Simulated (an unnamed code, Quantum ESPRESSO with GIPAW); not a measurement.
# 29Si assignment in Si

This is not the structure that Si takes at ambient pressure and room temperature (diamond type); it is a model or a phase of other conditions.

The values are calculated: DFT, PBEsol, plane-wave PAW (pslibrary 1.0.0 recipes), scalar-relativistic, GIPAW shieldings (Quantum ESPRESSO with GIPAW, a patched development version). To turn shieldings into shifts, lines fitted to measured solids are used. 29Si bound to N, or without O or F neighbours: δ = (333.2 − σ) / 1.054, zero at TMS, fitted to 6 measured values, from LiSiNO, Si2N2O, Si3N4 and SiC, with a scatter of 4.8 ppm r.m.s., with σ taken with the shape term of a sphere (6.5 ppm here). Kinds of site that fitted badly were split off after the misses were seen, so the scatter is that of the points kept. Spans are on the shift scale.

```xyz
23
Lattice="-5.0253 5.0253 5.0253 5.0253 -5.0253 5.0253 5.0253 5.0253 -5.0253" Properties=species:S:1:pos:R:3 pbc="T T T"
Si    2.5126    0.0000    5.0253
Si    2.5126    5.0253    0.0000
Si    5.0253    2.5126    0.0000
Si    0.0000    2.5126    5.0253
Si    0.0000    5.0253    2.5126
Si    5.0253    0.0000    2.5126
Si    1.3632    1.3632   -1.3632
Si    1.3632   -1.3632    1.3632
Si   -1.3632    1.3632    1.3632
Si    3.6621    3.6621    3.6621
Si    0.0000    0.0000    0.0000
Si    0.8492    6.4634    0.8492
Si   -0.8492    3.5871    0.8492
Si    0.8492    3.5871   -0.8492
Si    4.1761    1.4382    4.1761
Si    0.8492   -0.8492    3.5871
Si   -0.8492    0.8492    3.5871
Si    0.8492    0.8492    6.4634
Si    3.5871    0.8492   -0.8492
Si    4.1761    4.1761    1.4382
Si    3.5871   -0.8492    0.8492
Si    6.4634    0.8492    0.8492
Si    1.4382    4.1761    4.1761
```

The cell is a computed entry of the Materials Project; it need not be the form that is stable at ambient conditions. The coordinates shown are those after relaxation (atoms relaxed).

The Si sites:

```csv
site,atom no.,atoms in cell,site symmetry,surroundings,bonds (Å)
Si(1),1,6,-4,4 Si neighbours,2.357
Si(2),7,4,3m,4 Si neighbours,2.34 to 2.36
Si(3),11,1,-43m,4 Si neighbours,2.361
Si(4),12,12,m,4 Si neighbours,2.34 to 2.40
```

The lines to be assigned:

```csv
line,δ_iso (ppm),relative area,span (ppm),skew
A,13.8,1,0.0,-
B,-20.1,12,136.5,-0.24
C,-69.7,6,76.0,-1.00
D,-89.8,4,50.8,1.00
```

Simulated spectrum: 29Si MAS at 8 kHz, 9.4 T (79.6 MHz), lines broadened by 0.8 ppm; rigid lattice, with dipolar and J couplings left out. Its lines over 1.5 % of the strongest:

```csv
δ (ppm),area
80.4,0.04
13.8,0.09
-20.1,1.00
-69.7,0.53
-89.8,0.36
-120.7,0.05
```

**Question.** Which site gives which line?

The calculated assignment is A is Si(3) (4 Si neighbours); B is Si(4) (4 Si neighbours); C is Si(1) (4 Si neighbours); D is Si(2) (4 Si neighbours). The areas settle A, B, C and D, whose multiplicities are unique. Si(3), Si(1) and Si(2) lie on an axis of order three or more, which demands an axial or isotropic tensor.

Measured cost of this study's runs, whether or not they are used above (PBEsol, Si, 23 atoms, k-mesh 5×5×5, cutoff 55 Ry), all on 8 MPI ranks of Arm Neoverse V2, shared host:

| program | run | wall time |
| --- | --- | --- |
| Quantum ESPRESSO's pw.x | SCF | 3.1 min |
| Quantum ESPRESSO's gipaw.x | NMR shieldings | 24 min |

Each time is that of one step. Some steps read the files of earlier runs, which need not all be listed here.

[Banner, clock, file and message-heading lines were taken out of the pw.x and gipaw.x logs.]

[Logs are printed without paths, hosts, clocks, repeated set-up lines and the standing remarks that a program may print on its own settings, such as how far it seeks lower states.]

[Hosts, paths, dates, database ids (printed as entryN), source tags and the programs' standing remarks are cut or masked in the printed files.]

[This study's Quantum ESPRESSO runs used a patched development version (8.0dev).]
